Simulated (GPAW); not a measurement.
All by GPAW, LDA, RPA, without spin-orbit coupling, without spin polarisation; meshes and broadenings differ.

**Question.** Order these by electronic dielectric constant ε∞ (mean of the axes), highest first.
A. WS2 (P6_3/mmc), 18.2 Å³ an atom
B. ZnS (F-43m), 19.7 Å³ an atom
C. BeS (F-43m), 14.3 Å³ an atom
D. K2S (Fm-3m), 33.6 Å³ an atom

**Answer.** A (10.28), B (6.03), C (5.12), D (3.01).

For reference: WS2, ε∞ = 12.70 along the first axis, strongest peak along the first axis at 3.34 eV; ZnS, ε∞ = 6.03 along the first axis, strongest peak along the first axis at 5.78 eV; BeS, ε∞ = 5.12 along the first axis, strongest peak along the first axis at 6.80 eV; K2S, ε∞ = 3.01 along the first axis, strongest peak along the first axis at 5.33 eV.

Measured cost of this study's runs, whether or not they are used above (GPAW, LDA), on shared hosts:

| run | formula | atoms | k-mesh | cutoff | local-field cutoff | hardware | runs | wall time |
| --- | --- | --- | --- | --- | --- | --- | --- | --- |
| SCF | WS2 | 6 | 9×9×2 | 500 eV | – | 1 thread of Arm Neoverse V1 | 1 | 54 s |
| states at fixed density | WS2 | 6 | 12×12×3 | 500 eV | – | 1 thread of Arm Neoverse V1 | 1 | 14 min |
| dielectric function | WS2 | 6 | 12×12×3 | 500 eV | 50 eV | 1 thread of Arm Neoverse V1 | 1 | 1.8 min |
| dielectric function | ZnS | 2 | 11×11×11 | 500 eV | 50 eV | 1 thread of Arm Neoverse V1 | 1 | 5.4 s |
| SCF | ZnS | 2 | 7×7×7 | 500 eV | – | 1 thread of Arm Neoverse V1 | 6 | 4.6 to 7.5 s each |
| states at fixed density | ZnS | 2 | 11×11×11 | 500 eV | – | 1 thread of Arm Neoverse V1 | 6 | 31 to 62 s each |
| SCF | BeS | 2 | 8×8×8 | 400 eV | – | 1 thread of Intel Xeon Platinum 8488C (Sapphire Rapids) | 1 | 2.5 s |
| states at fixed density | BeS | 2 | 12×12×12 | 400 eV | – | 1 thread of Intel Xeon Platinum 8488C (Sapphire Rapids) | 1 | 10 s |
| dielectric function | BeS | 2 | 12×12×12 | 400 eV | 50 eV | 1 thread of Intel Xeon Platinum 8488C (Sapphire Rapids) | 1 | 2.4 s |
| SCF | K2S | 3 | 5×5×5 | 500 eV | – | 1 thread of Arm Neoverse V1 | 1 | 7.6 s |
| states at fixed density | K2S | 3 | 16×16×16 | 500 eV | – | 1 thread of Arm Neoverse V1 | 1 | 11 min |
| dielectric function | K2S | 3 | 16×16×16 | 500 eV | 50 eV | 1 thread of Arm Neoverse V1 | 1 | 85 s |
| SCF | ZnS | 2 | 7×7×7 | 500 eV | – | 1 thread of Arm Neoverse V2 | 1 | 4 s |
| states at fixed density | ZnS | 2 | 11×11×11 | 500 eV | – | 1 thread of Arm Neoverse V2 | 1 | 33 s |

Each time is that of one step. Some steps read the files of earlier runs, which need not all be listed here.
